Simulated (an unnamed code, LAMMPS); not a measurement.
**Glassy NaFeSi2O6 (120 atoms): a short ab initio trajectory**

How do the atoms of glassy NaFeSi2O6 (120 atoms) move, and what local order do they keep?

Program: the unnamed code. Level of theory: Kohn-Sham DFT, PBE, PAW (set soft_2), plane waves. Results are calculated unless marked as measured.

### 1. The structure

The cell holds 120 atoms: 12 Fe, 12 Na, 72 O and 24 Si. Cell: a = 11.856 Å, b = 11.856 Å, c = 11.856 Å, α = 90.0°, β = 90.0°, γ = 90.0°. 120 atoms (12 Fe, 12 Na, 72 O, 24 Si) placed at random at 2.76 g/cm³, melted at 4500 K for 20 ps at fixed volume with the Morse and Coulomb pair potential with partial charges (Pedone, Malavasi, Menziani, Cormack and Segre, J. Phys. Chem. B 110, 11780 (2006)). Quenched from 4500 K to 300 K at 10 K/ps and fixed volume, held 5 ps.

Limits known from the start: The quench rate of 10 K/ps is many orders above laboratory rates, so the cell is likely richer in defects and strain than a real sample. The network of bonds at the start is that of the classical potential that made the cell. Without a Hubbard term or exact exchange, open shells on Fe are likely too delocalised. Only the Γ point is sampled, in a cell whose shortest periodic width is 12 Å.

### 2. The classical run that made the cell

A classical potential makes the cell.

This step: classical MD, Morse and Coulomb pair potential with partial charges (Pedone, Malavasi, Menziani, Cormack and Segre, J. Phys. Chem. B 110, 11780 (2006)) (LAMMPS 22 Jul 2025 - Update 4).

Input file in.lmp:

```
# melt-quench of Fe12Na12O72Si24
units metal
atom_style charge
boundary p p p
region box block 0 11.8563 0 11.8563 0 11.8563
create_box 4 box
mass 1 55.8450   # Fe
mass 2 22.9898   # Na
mass 3 15.9990   # O
mass 4 28.0850   # Si
create_atoms 1 random 12 710683 NULL overlap 1.5 maxtry 2000
create_atoms 2 random 12 710690 NULL overlap 1.5 maxtry 2000
create_atoms 3 random 72 710697 NULL overlap 1.5 maxtry 2000
create_atoms 4 random 24 710704 NULL overlap 1.5 maxtry 2000
pair_style hybrid/overlay pedone 5.5 coul/long 8.0
pair_coeff * * coul/long
pair_coeff 1 3 pedone 0.418981 1.620376 2.382183 2   # Fe-O
pair_coeff 2 3 pedone 0.023363 1.763867 3.006315 5   # Na-O
pair_coeff 3 3 pedone 0.042395 1.379316 3.618701 22   # O-O
pair_coeff 3 4 pedone 0.340554 2.006700 2.100000 1   # Si-O
set type 1 charge 1.8
set type 2 charge 0.6
set type 3 charge -1.2
set type 4 charge 2.4
kspace_style pppm 1.0e-4
neigh_modify delay 0 every 1 check yes
thermo_style custom step time temp pe press density
thermo_modify norm yes
timestep 0.002
thermo 100
min_style cg
minimize 1e-4 1e-4 200 2000
reset_timestep 0
velocity all create 4500 710684 mom yes dist gaussian
# [... 11 lines left out ...]
fix md all nvt temp 4500 300 0.2
run 210000 post no
unfix md
thermo 1250
fix md all nvt temp 300 300 0.2
run 2500 post no
unfix md
write_dump all custom glass.dump id type xs ys zs modify sort id
```

Command:

```sh
$ lmp -in in.lmp -log none -nocite
```

Numbers of over 12 decimals in the logs are rounded to 6 here.

Log:

```text
LAMMPS (22 Jul 2025 - Update 4)
Created orthogonal box = (0 0 0) to (11.8563 11.8563 11.8563)
Created 12 atoms
Created 12 atoms
Created 72 atoms
Created 24 atoms
PPPM initialization ...
  G vector (1/distance) = 0.37456909
  grid = 12 12 12
  estimated relative force accuracy = 8.0154835e-05
   Step          Time           Temp          PotEng         Press         Density
         0   0              0             -0.79743483     606698.08      2.7618017
       100   0.2            0             -14.324614     -29287.885      2.7618017
       113   0.226          0             -14.362215     -27683.765      2.7618017
Minimization stats:
  Stopping criterion = energy tolerance
  Energy initial, next-to-last, final =
    -0.797434825382942  -14.3607878434441  -14.3622145035926
  Force two-norm initial, final = 345.40093 2.6990193
  Iterations, force evaluations = 113 140
[... 7 lines left out ...]
      1666   3.332          4816.6262     -13.673877      11527.52       2.7618017
      3332   6.664          4301.6503     -13.724628      13195.283      2.7618017
      4998   9.996          4547.0506     -13.70047       5803.7359      2.7618017
      6664   13.328         4441.3397     -13.807241      30746.978      2.7618017
      8330   16.66          4468.5247     -13.652285     -6943.4364      2.7618017
[... 2 lines left out ...]
   Step          Time           Temp          PotEng         Press         Density
[... 12 lines left out ...]
   Step          Time           Temp          PotEng         Press         Density
    221000   442            314.90093     -14.476528     -46794.728      2.7618017
    221250   442.5          263.46879     -14.478481     -37657.156      2.7618017
    222500   445            287.51299     -14.478752     -42518.105      2.7618017
    223500   447            289.76977     -14.47382      -36898.027      2.7618017
```

### 3. Single point at the start

A single point comes first, to see the forces before anything moves.

Input file input.yaml:

```yaml
crystal:
  lattice:
    - [11.8563, 0.0, 0.0]
    - [0.0, 11.8563, 0.0]
    - [0.0, 0.0, 11.8563]
  atoms:
    - { symbol: Fe, position: [0.13134, 0.2129, 0.24724], spin: 5.0 }
    - { symbol: Fe, position: [0.38634, 0.27451, 0.33348], spin: -5.0 }
    - { symbol: Fe, position: [0.36624, 0.13888, 0.9202], spin: 5.0 }
    - { symbol: Fe, position: [0.20274, 0.76473, 0.12602], spin: -5.0 }
    - { symbol: Fe, position: [0.09085, 0.03778, 0.0641], spin: -5.0 }
    - { symbol: Fe, position: [0.20071, 0.17589, 0.7287], spin: 5.0 }
    - { symbol: Fe, position: [0.89634, 0.86557, 0.18577], spin: 5.0 }
    - { symbol: Fe, position: [0.64461, 0.84054, 0.85031], spin: -5.0 }
    - { symbol: Fe, position: [0.40476, 0.89859, 0.97884], spin: -5.0 }
    - { symbol: Fe, position: [0.61342, 0.11923, 0.29117], spin: -5.0 }
    - { symbol: Fe, position: [0.55453, 0.63196, 0.48892], spin: 5.0 }
    - { symbol: Fe, position: [0.57301, 0.89234, 0.1715], spin: -5.0 }
    - { symbol: Na, position: [0.86225, 0.17732, 0.113] }
    - { symbol: Na, position: [0.74454, 0.8808, 0.45003] }
    - { symbol: Na, position: [0.2804, 0.52759, 0.2972] }
    - { symbol: Na, position: [0.91306, 0.93687, 0.91631] }
    - { symbol: Na, position: [0.05557, 0.37599, 0.72479] }
    - { symbol: Na, position: [0.75489, 0.67873, 0.64666] }
    - { symbol: Na, position: [0.10554, 0.93819, 0.35018] }
    - { symbol: Na, position: [0.80843, 0.41669, 0.78442] }
    - { symbol: Na, position: [0.54578, 0.48756, 0.7136] }
    - { symbol: Na, position: [0.15436, 0.11151, 0.49956] }
    - { symbol: Na, position: [0.16189, 0.7854, 0.58152] }
    - { symbol: Na, position: [0.10503, 0.50726, 0.10895] }
    - { symbol: O, position: [0.6615, 0.22072, 0.01591] }
    - { symbol: O, position: [0.21272, 0.21236, 0.88814] }
    - { symbol: O, position: [0.15445, 0.44841, 0.46342] }
    - { symbol: O, position: [0.14987, 0.81644, 0.83384] }
    - { symbol: O, position: [0.55486, 0.27407, 0.36678] }
    - { symbol: O, position: [0.78387, 0.59968, 0.99325] }
    - { symbol: O, position: [0.83231, 0.1118, 0.7232] }
    - { symbol: O, position: [0.24025, 0.21815, 0.36629] }
    - { symbol: O, position: [0.62153, 0.04941, 0.13733] }
    - { symbol: O, position: [0.29286, 0.73015, 0.25439] }
    - { symbol: O, position: [0.64465, 0.43258, 0.06777] }
    - { symbol: O, position: [0.53856, 0.28286, 0.58395] }
    - { symbol: O, position: [0.36963, 0.74298, 0.99773] }
    - { symbol: O, position: [0.40908, 0.93894, 0.15119] }
    - { symbol: O, position: [0.41982, 0.67354, 0.42443] }
    - { symbol: O, position: [0.38125, 0.88354, 0.4003] }
    - { symbol: O, position: [0.57817, 0.47689, 0.47163] }
    - { symbol: O, position: [0.05347, 0.76589, 0.21437] }
    - { symbol: O, position: [0.80896, 0.51034, 0.60115] }
    - { symbol: O, position: [0.69693, 0.92916, 0.72388] }
    - { symbol: O, position: [0.04228, 0.57572, 0.314] }
    - { symbol: O, position: [0.09051, 0.02205, 0.89972] }
    - { symbol: O, position: [0.30683, 0.98067, 0.89082] }
    - { symbol: O, position: [0.99593, 0.15893, 0.32684] }
    - { symbol: O, position: [0.30627, 0.50669, 0.64248] }
    - { symbol: O, position: [0.51426, 0.77013, 0.25972] }
    - { symbol: O, position: [0.41794, 0.11744, 0.26561] }
    - { symbol: O, position: [0.6012, 0.11925, 0.70298] }
    - { symbol: O, position: [0.20058, 0.00426, 0.70802] }
    - { symbol: O, position: [0.88996, 0.30558, 0.62316] }
    - { symbol: O, position: [0.89395, 0.96006, 0.33502] }
    - { symbol: O, position: [0.36565, 0.38102, 0.46664] }
    - { symbol: O, position: [0.44748, 0.08369, 0.54239] }
    - { symbol: O, position: [0.94198, 0.42223, 0.43904] }
    - { symbol: O, position: [0.2347, 0.3642, 0.03221] }
    - { symbol: O, position: [0.37799, 0.5218, 0.05254] }
    - { symbol: O, position: [0.7721, 0.76267, 0.8672] }
    - { symbol: O, position: [0.5021, 0.07719, 0.94775] }
    - { symbol: O, position: [0.57845, 0.99058, 0.39491] }
    - { symbol: O, position: [0.94775, 0.0026, 0.10757] }
    - { symbol: O, position: [0.77308, 0.12826, 0.30365] }
    - { symbol: O, position: [0.67581, 0.69868, 0.40475] }
    - { symbol: O, position: [0.095, 0.20397, 0.09153] }
    - { symbol: O, position: [0.49338, 0.879, 0.58162] }
    - { symbol: O, position: [0.61715, 0.36998, 0.85657] }
    - { symbol: O, position: [0.49203, 0.82795, 0.80166] }
    - { symbol: O, position: [0.9729, 0.68252, 0.8729] }
    - { symbol: O, position: [0.55396, 0.68293, 0.63473] }
    - { symbol: O, position: [0.0882, 0.37384, 0.26834] }
    - { symbol: O, position: [0.04547, 0.35069, 0.92784] }
    - { symbol: O, position: [0.88667, 0.78404, 0.04806] }
    - { symbol: O, position: [0.22695, 0.30681, 0.62683] }
    - { symbol: O, position: [0.73598, 0.3343, 0.48413] }
    - { symbol: O, position: [0.20266, 0.05373, 0.23065] }
    [... 36 atom lines left out ...]
    - { symbol: Si, position: [0.59379, 0.34626, 0.47365] }
    - { symbol: Si, position: [0.26565, 0.4083, 0.54503] }
    - { symbol: Si, position: [0.66978, 0.56414, 0.06739] }
    - { symbol: Si, position: [0.00557, 0.70326, 0.32542] }
    - { symbol: Si, position: [0.39764, 0.76636, 0.32792] }
    - { symbol: Si, position: [0.91565, 0.1735, 0.62873] }
magnetization:
  spin_polarized: true
kpoints:
  mp_grid: { grid: [1, 1, 1] }
hamiltonian:
  xc: pbe
scf:
  occupations: { method: gaussian, width: 0.025 }
  lower_state_search: "off"
output:
  forces: true
  stress: true
```

Command:

```sh
$ dft run input.yaml --threads 16 --pin off --max-ram 31232MiB --backend cpu --events-out ev --progress --plain --runs-dir out
```

Log:

```text
Engine: dft, aarch64-unknown-linux-gnu
Pseudopotentials: kind: paw
Pseudopotential: Fe, paw, valence charge 16, recommended cutoff 420 eV (normal), Fe.paw
Pseudopotential: Na, paw, valence charge 9, recommended cutoff 420 eV (normal), Na.paw
Pseudopotential: O, paw, valence charge 6, recommended cutoff 420 eV (normal), O.paw
Pseudopotential: Si, paw, valence charge 4, recommended cutoff 420 eV (normal), Si.paw
[... 5 lines on functional and potentials left out ...]
Crystal: 120 atoms, lattice volume = 1666.662 Å³
Basis set: ecut = 420 eV, 32531 PW (Γ), exchange–correlation on 160×160×160 points (8 copies of the dense FFT grid, shifted against one another)
Bands: 564, of which v1, the nominal top of the filled ones, is band 414 counted from 1 (413 counted from 0)
Symmetry: 1 space group operations
Space group: P1 (ITA 1), of the structure as read, at distance tolerance 1.2e-4 Å
Magnetic group: BNS 1.1 (UNI 1), of the structure as read, at distance tolerance 1.2e-4 Å
k-points: 1
[... 9 lines on functional and potentials left out ...]
Initial density: superposition of atomic densities (chi_scale 0.1, normalization cell, long waves 19 % of neutral atoms (reshape's long-wave potential 1.19 eV rms, cloud 2.32 Å wide))
Starting moments: Σ|m| = 60 μB on 12 of 120 sites
Initial wavefunctions: pseudopotential atomic-orbital guess
Functional: x = pbe(κ = 0.804, μ = 0.219515), c = pbe(β = 0.066725)
SCF iter   1: F=—  HF=-127939.305968 eV  |F-HF|=—  |Δ(HF+E_count)|=         —  Δρ=2.22e-1 (↑2.22e-1 ↓1.98e-1)  dr2=3.09e3  dr2_m=2.77e2  M=-4.243 μB ∫|m|=16.910 μB  β_m=0.30  ethr=3.10e-3  ⟨swp⟩=6.5  Hψ=4327  notcnv=0  defer=216
preconditioner: auto → Kerker (q_TF=auto, 2.428 Å⁻¹)  [metal: Δε(μ)=0.028 eV  Ē_g=14.475 eV  σ=0.025 eV  W_gap=0.49  n_scr=388 (ndim 8)  ℏωp=22.9 eV  f_vac=0.107  D(μ)=81.60/eV (n_scr^D=738)]
spin=Collinear: Kerker preconditioning applied to the charge; magnetization (m = ρ↑ − ρ↓) channel mixes plain (no charge-response kernel on spin).
SCF iter   2: F=—  HF=-127884.821833 eV  |F-HF|=—  |Δ(HF+E_count)|=    5.45e1  Δρ=1.02e-1 (↑1.02e-1 ↓8.57e-2)  dr2=4.56e2  dr2_m=8.11e0  M=-12.037 μB ∫|m|=55.285 μB  β_m=1.00  ethr=3.10e-3  ⟨swp⟩=7.0  Hψ=2996  notcnv=0  defer=281
preconditioner: auto → Resta (q_TF=auto, 2.428 Å⁻¹)  ε∞=3.4  [insulator: Δε(μ)=0.073 eV  Ē_g=14.845 eV  σ=0.025 eV  W_gap=0.96  n_scr=388 (ndim 8)  ℏωp=22.9 eV  f_vac=0.106  D(μ)=5.38/eV (n_scr^D=18)  ε∞_Penn≈3.4]
spin=Collinear: Resta preconditioning applied to the charge; magnetization (m = ρ↑ − ρ↓) channel mixes plain (no charge-response kernel on spin).
SCF iter   3: F=—  HF=-127807.287370 eV  |F-HF|=—  |Δ(HF+E_count)|=    7.75e1  Δρ=5.46e-2 (↑4.49e-2 ↓5.46e-2)  dr2=1.49e2  dr2_m=5.10e0  M=-10.000 μB ∫|m|=53.322 μB  β_m=0.30  ethr=3.10e-3  ⟨swp⟩=4.0  Hψ=2206  notcnv=0  defer=278
SCF iter   4: F=—  HF=-127820.545240 eV  |F-HF|=—  |Δ(HF+E_count)|=    1.33e1  Δρ=1.24e-1 (↑1.24e-1 ↓4.38e-2)  dr2=6.14e2  dr2_m=3.53e1  M=-9.523 μB ∫|m|=43.269 μB  β_m=0.30  ethr=3.10e-3  ⟨swp⟩=4.0  Hψ=2198  notcnv=0  defer=281
SCF iter   5: F=—  HF=-127792.422517 eV  |F-HF|=—  |Δ(HF+E_count)|=    2.81e1  Δρ=6.56e-2 (↑6.56e-2 ↓3.73e-2)  dr2=1.86e2  dr2_m=1.45e1  M=-4.138 μB ∫|m|=45.840 μB  β_m=0.30  ethr=3.10e-3  ⟨swp⟩=3.5  Hψ=2166  notcnv=0  defer=279
SCF iter   6: F=—  HF=-127792.766844 eV  |F-HF|=—  |Δ(HF+E_count)|=   3.44e-1  Δρ=6.69e-2 (↑3.56e-2 ↓6.69e-2)  dr2=2.15e2  dr2_m=1.14e1  M=-8.000 μB ∫|m|=47.932 μB  β_m=0.30  ethr=3.10e-3  ⟨swp⟩=3.0  Hψ=2568  notcnv=0  defer=283
SCF iter   7: F=—  HF=-127792.020241 eV  |F-HF|=—  |Δ(HF+E_count)|=   7.47e-1  Δρ=5.47e-2 (↑5.47e-2 ↓3.63e-2)  dr2=1.50e2  dr2_m=1.16e1  M=-7.587 μB ∫|m|=48.974 μB  β_m=0.30  ethr=3.10e-3  ⟨swp⟩=4.0  Hψ=2570  notcnv=0  defer=281
SCF iter   8: F=—  HF=-127791.452899 eV  |F-HF|=—  |Δ(HF+E_count)|=   5.67e-1  Δρ=3.96e-2 (↑3.96e-2 ↓3.65e-2)  dr2=8.11e1  dr2_m=8.86e0  M=-6.000 μB ∫|m|=52.038 μB  β_m=0.30  ethr=3.10e-3  ⟨swp⟩=3.0  Hψ=2987  notcnv=0  defer=285
SCF iter   9: F=—  HF=-127789.566548 eV  |F-HF|=—  |Δ(HF+E_count)|=    1.89e0  Δρ=2.79e-2 (↑2.79e-2 ↓2.24e-2)  dr2=1.79e1  dr2_m=6.51e0  M=-8.117 μB ∫|m|=53.393 μB  β_m=0.30  ethr=3.10e-3  ⟨swp⟩=5.0  Hψ=2778  notcnv=0  defer=281
SCF iter  10: F=—  HF=-127789.524114 eV  |F-HF|=—  |Δ(HF+E_count)|=   4.24e-2  Δρ=1.94e-2 (↑1.92e-2 ↓1.94e-2)  dr2=4.91e0  dr2_m=4.61e0  M=-10.000 μB ∫|m|=55.530 μB  β_m=0.30  ethr=2.17e-3  ⟨swp⟩=3.0  Hψ=2224  notcnv=0  defer=283
[...]
spin-set hold released at iteration 16 (site moments' squared step at or under half its running peak, from the soft ceiling on): the magnetisation degrees of freedom join the quasi-Newton model from the next iteration; the mixer history was flushed
[...]
SCF iter  34: F=—  HF=-127789.839910 eV  |F-HF|=—  |Δ(HF+E_count)|=   2.00e-5  Δρ=2.09e-5 (↑1.64e-5 ↓2.09e-5)  dr2=1.89e-5  dr2_m=2.43e-6  M=-9.807 μB ∫|m|=56.214 μB  β_m=0.29  ethr=1.81e-7  ⟨swp⟩=1.5  Hψ=848  notcnv=0  defer=281
SCF iter  35: F=—  HF=-127789.839920 eV  |F-HF|=—  |Δ(HF+E_count)|=   9.82e-6  Δρ=5.27e-5 (↑5.27e-5 ↓3.39e-5)  dr2=8.71e-5  dr2_m=1.44e-5  M=-9.816 μB ∫|m|=56.219 μB  β_m=0.29  ethr=2.29e-9  ⟨swp⟩=2.0  Hψ=1958  notcnv=0  defer=281
SCF iter  36: F=—  HF=-127789.839920 eV  |F-HF|=—  |Δ(HF+E_count)|=   5.44e-7  Δρ=4.71e-5 (↑4.13e-5 ↓4.71e-5)  dr2=9.82e-5  dr2_m=1.43e-5  M=-9.804 μB ∫|m|=56.214 μB  β_m=0.26  ethr=2.29e-9  ⟨swp⟩=2.0  Hψ=1134  notcnv=0  defer=281
SCF iter  37: F=—  HF=-127789.839919 eV  |F-HF|=—  |Δ(HF+E_count)|=   8.16e-7  Δρ=6.46e-6 (↑4.97e-6 ↓6.46e-6)  dr2=1.84e-6  dr2_m=1.76e-7  M=-9.809 μB ∫|m|=56.215 μB  β_m=0.26  ethr=2.29e-9  ⟨swp⟩=2.0  Hψ=851  notcnv=0  defer=281
SCF iter  38: F=—  HF=-127789.839920 eV  |F-HF|=—  |Δ(HF+E_count)|=   2.21e-7  Δρ=1.49e-5 (↑1.06e-5 ↓1.49e-5)  dr2=8.61e-6  dr2_m=1.14e-6  M=-9.808 μB ∫|m|=56.215 μB  β_m=0.26  ethr=2.23e-10  ⟨swp⟩=2.0  Hψ=1644  notcnv=0  defer=281
SCF iter  39: F=—  HF=-127789.839920 eV  |F-HF|=—  |Δ(HF+E_count)|=   3.41e-9  Δρ=9.01e-6 (↑6.69e-6 ↓9.01e-6)  dr2=3.59e-6  dr2_m=4.06e-7  M=-9.808 μB ∫|m|=56.215 μB  β_m=0.21  ethr=2.23e-10  ⟨swp⟩=2.0  Hψ=988  notcnv=0  defer=281
SCF iter  40: F=—  HF=-127789.839920 eV  |F-HF|=—  |Δ(HF+E_count)|=   6.20e-8  Δρ=2.13e-6 (↑1.83e-6 ↓2.13e-6)  dr2=1.94e-7  dr2_m=3.38e-8  M=-9.809 μB ∫|m|=56.214 μB  β_m=0.23  ethr=2.23e-10  ⟨swp⟩=2.0  Hψ=854  notcnv=0  defer=281
SCF iter  41: F=—  HF=-127789.839920 eV  |F-HF|=—  |Δ(HF+E_count)|=   3.81e-9  Δρ=2.86e-6 (↑2.86e-6 ↓1.92e-6)  dr2=2.75e-7  dr2_m=4.55e-8  M=-9.809 μB ∫|m|=56.215 μB  β_m=0.21  ethr=2.34e-11  ⟨swp⟩=2.0  Hψ=899  notcnv=0  defer=281
SCF iter  42: F=—  HF=-127789.839920 eV  |F-HF|=—  |Δ(HF+E_count)|=   4.48e-9  Δρ=2.80e-6 (↑7.43e-7 ↓2.80e-6)  dr2=2.03e-7  dr2_m=2.98e-8  M=-9.809 μB ∫|m|=56.214 μB  β_m=0.17  ethr=2.34e-11  ⟨swp⟩=1.5  Hψ=852  notcnv=0  defer=281
SCF iter  43: F=-127789.839919 eV  HF=-127789.839920 eV  |F-HF|=2.36e-8  |Δ(HF+E_count)|=  5.38e-10  Δρ=1.00e-6 (↑6.75e-7 ↓1.00e-6)  dr2=3.24e-8  dr2_m=5.42e-9  M=-9.809 μB ∫|m|=56.215 μB  ethr=1.21e-11  ⟨swp⟩=1.5  Hψ=1984  notcnv=0
SCF 1 converged in 43 iterations: F = -127789.839919 eV  dr2 = 3.24e-8
  greatest PAW one-centre occupation: 1.003 electrons in one spin orbital (limit 2), on the Fe atom at site 2 (counted from 0), in its partial waves of l = 1
SCF converged after 43 iterations
Magnetization: -9.8089 μB (409.0955 up, 418.9045 down)
Absolute magnetization: 56.2365 μB (∫|ρ↑−ρ↓|, with the PAW one-centre terms)
Spin contamination: 23.9141 ħ² per cell (⟨S²⟩ above its minimum at these occupations)
Per-site moments (μB) at R_I (Å): [(3.529715, 0.783218), (-3.517653, 0.782443), (3.528918, 0.742079), (-3.481573, 0.749771), (-3.416757, 0.751405), [...]
Free energy (F): -127789.839919 eV
Harris-Foulkes:  -127789.839920 eV  (|F-HF|=2.36e-8)
Internal energy: -127789.831485 eV  (E = F + TS)
E sigma→0 (E₀):  -127789.835702 eV
Entropy (-TS):   -0.008435 eV (-0.070 meV/atom)
Fermi energy:    4.835846 eV
--- Per-component energies (eV) ---
  E_band       = -9815.690942
  E_kinetic    = 19343.576483
  E_local      = -112459.476905  (includes V_loc(G=0)·N_el)
  E_nonlocal   = 8143.147406
  E_hartree    = 46112.982208
  E_xc         = -8519.728407
  E_vxc        = -10322.510823  (∫ρ·V_xc dr)
  E_paw        = -43302.290430  (= ΣΔE_a)
  E_vpaw       = -6746.581307  (= ΣTr[D̂ρ^β])
  E_aug_tail   = 0.191819  (compensation charges beyond the density's cutoff)
  E_ewald      = -37108.233658
  E_smearing   = -0.008435  (= −TS)
  E_closure    = -0.000000  (closes the sum)
  Σ components = -127789.839919   (vs F -127789.839919, Δ=0.00e0)
--- Forces (eV/Å), atoms counted from 1 ---
  atom   1  Fe     0.34545576     0.41070672     2.69789702
  atom   2  Fe    -1.38034605    -0.69117257     0.20686741
  atom   3  Fe    -1.04668880     0.65516951     0.65827672
  atom   4  Fe    -0.74750815     0.48429060    -0.30206252
  atom   5  Fe     1.18778690    -1.04048168    -0.13527298
  atom   6  Fe     0.49124895     0.12691943    -0.34152024
  atom   7  Fe     0.20376259     0.57286427    -0.11013601
  atom   8  Fe    -1.42575392     1.51457669     1.19000727
  atom   9  Fe     1.11505769    -0.69569573     1.55179375
  atom  10  Fe    -0.60662377     0.34397057     0.85408754
  atom  11  Fe    -0.20491524    -0.92392862    -1.69926873
  atom  12  Fe    -0.68030954    -1.26590220    -0.32307674
  atom  13  Na    -0.05539443     0.18271231     0.25131027
  atom  14  Na     0.04019461     0.52270921    -0.22023673
[...]
atom 119  Si     1.23063703     0.63860628     0.35289895
  atom 120  Si    -0.82556946    -1.74678530    -1.06629588
  max |Σ_I F_I| component: 1.43e-4 eV/Å
--- Stress (GPa, compression-positive) ---
        2.228779      -1.182958       0.836286
       -1.182959       4.616178      -0.647164
        0.836287      -0.647163       2.056577
  P = ⅓ Tr σ = 2.9672 GPa (29.672 kbar)
```

The job ended after 50 s (16 threads of Arm Neoverse V2, shared host; peak memory 4.6 GiB; 13 min of CPU time).

The run gave:

```yaml
free_energy: -127789.8399 eV
free_energy_per_atom: -1064.9153 eV/atom
scf_cycles: 43
pressure: 2.967 GPa
r_m_s_force_component: 1.273 eV/Å
longest_force: 5.255 eV/Å
fermi_energy: 4.836 eV
total_moment: -9.809 μB
absolute_moment: 56.24 μB
```

The r.m.s. force component of 1.3 eV/Å and the pressure of 3.0 GPa set the starting point.

Length of the force by element:

| element | coordination | atoms | mean length of the force (eV/Å) | spread | least | most |
| --- | --- | --- | --- | --- | --- | --- |
| Fe | all | 12 | 1.53 | 0.639 | 0.612 | 2.75 |
| Na | all | 12 | 0.513 | 0.252 | 0.166 | 1.05 |
| O | all | 72 | 1.97 | 1.03 | 0.319 | 5.26 |
| Si | all | 24 | 2.64 | 0.994 | 1.18 | 4.66 |

(Continued in part 2 of 3.)

[Logs are printed without paths, hosts, clocks, repeated set-up lines and the standing remarks that a program may print on its own settings, such as how far it seeks lower states.]

[Hosts, paths, dates, database ids (printed as entryN), source tags and the programs' standing remarks are cut or masked in the printed files.]
